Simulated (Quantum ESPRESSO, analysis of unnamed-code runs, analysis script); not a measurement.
# Calculated records

### V_N in AlN (P6_3mc): levels at two cutoffs (Quantum ESPRESSO)

The cell holds 71 atoms: 36 Al and 35 N. Its edges and angles: a = 9.378 Å, b = 9.378 Å, c = 10.013 Å, α = 90.0°, β = 90.0°, γ = 120.0°. It derives from AlN (space group P6_3mc). Nearest the centre at fractional (0.556, 0.444, 0.440): Al34 at 1.95 Å, Al57 at 1.95 Å, Al26 at 1.96 Å, Al33 at 1.98 Å, N59 at 3.07 Å, N28 at 3.07 Å, N63 at 3.07 Å, N35 at 3.07 Å. The cell carries charge +1.

| Item | Value |
| --- | --- |
| method | Quantum ESPRESSO plane-wave DFT, PBEsol, GBRV 1.5 PBEsol potentials; relaxation of all atoms of a defect supercell at fixed charge in a uniform background (and 1 further level or step) |
| program | Quantum ESPRESSO 7.5 and analysis script |
| settings of one run | k points one point (1/4, 1/4, 1/4), cutoff 367.354 eV, 145 bands, potential files N: n_pbesol_v1.2.uspp.F.UPF, Al: al_pbesol_v1.uspp.F.UPF, valence N: 5.0, Al: 3.0 e, potential kinds N: us, Al: us, strain 0.0035 linear, eps taken at zero strain, pp set GBRV 1.5 PBEsol, ecut scale 0.6, cell from relaxed with Quantum ESPRESSO at this level in an earlier run |
| cost | 6 runs, 32 min in all on 4 MPI ranks of Arm Neoverse V1, shared host (the runs of this entry) |
| notes | The cell carries charge +1 in a uniform background. The program’s warnings: negative rho. The cutoff of 40 Ry gives (+3/+2) at 0.14 and (+2/+1) at 0.21 eV from the valence top, in doubt (see the remarks), in a gap of 3.99 eV (charges +1 to +3 were run). Keep in mind: one k-point off the zone centre stands for the whole zone; PBEsol makes the gap too small and tends to spread out bound carriers. |
| difference in the gap | 0.041 eV |
| largest difference in a level | 0.013 eV |
| largest difference in a formation energy | 0.046 eV |

The corrected levels differ by at most 0.013 eV, at (+2/+1), the gaps by 0.041 eV and the formation energies by 0.046 eV. The cutoff of 27 Ry gives (+3/+2) at 0.13 and (+2/+1) at 0.20 eV from the valence top, in doubt (see the remarks), in a gap of 3.94 eV (charges +1 to +3 were run).

[Hosts, paths, dates, database ids (printed as entryN), source tags and the programs' standing remarks are cut or masked in the printed files.]
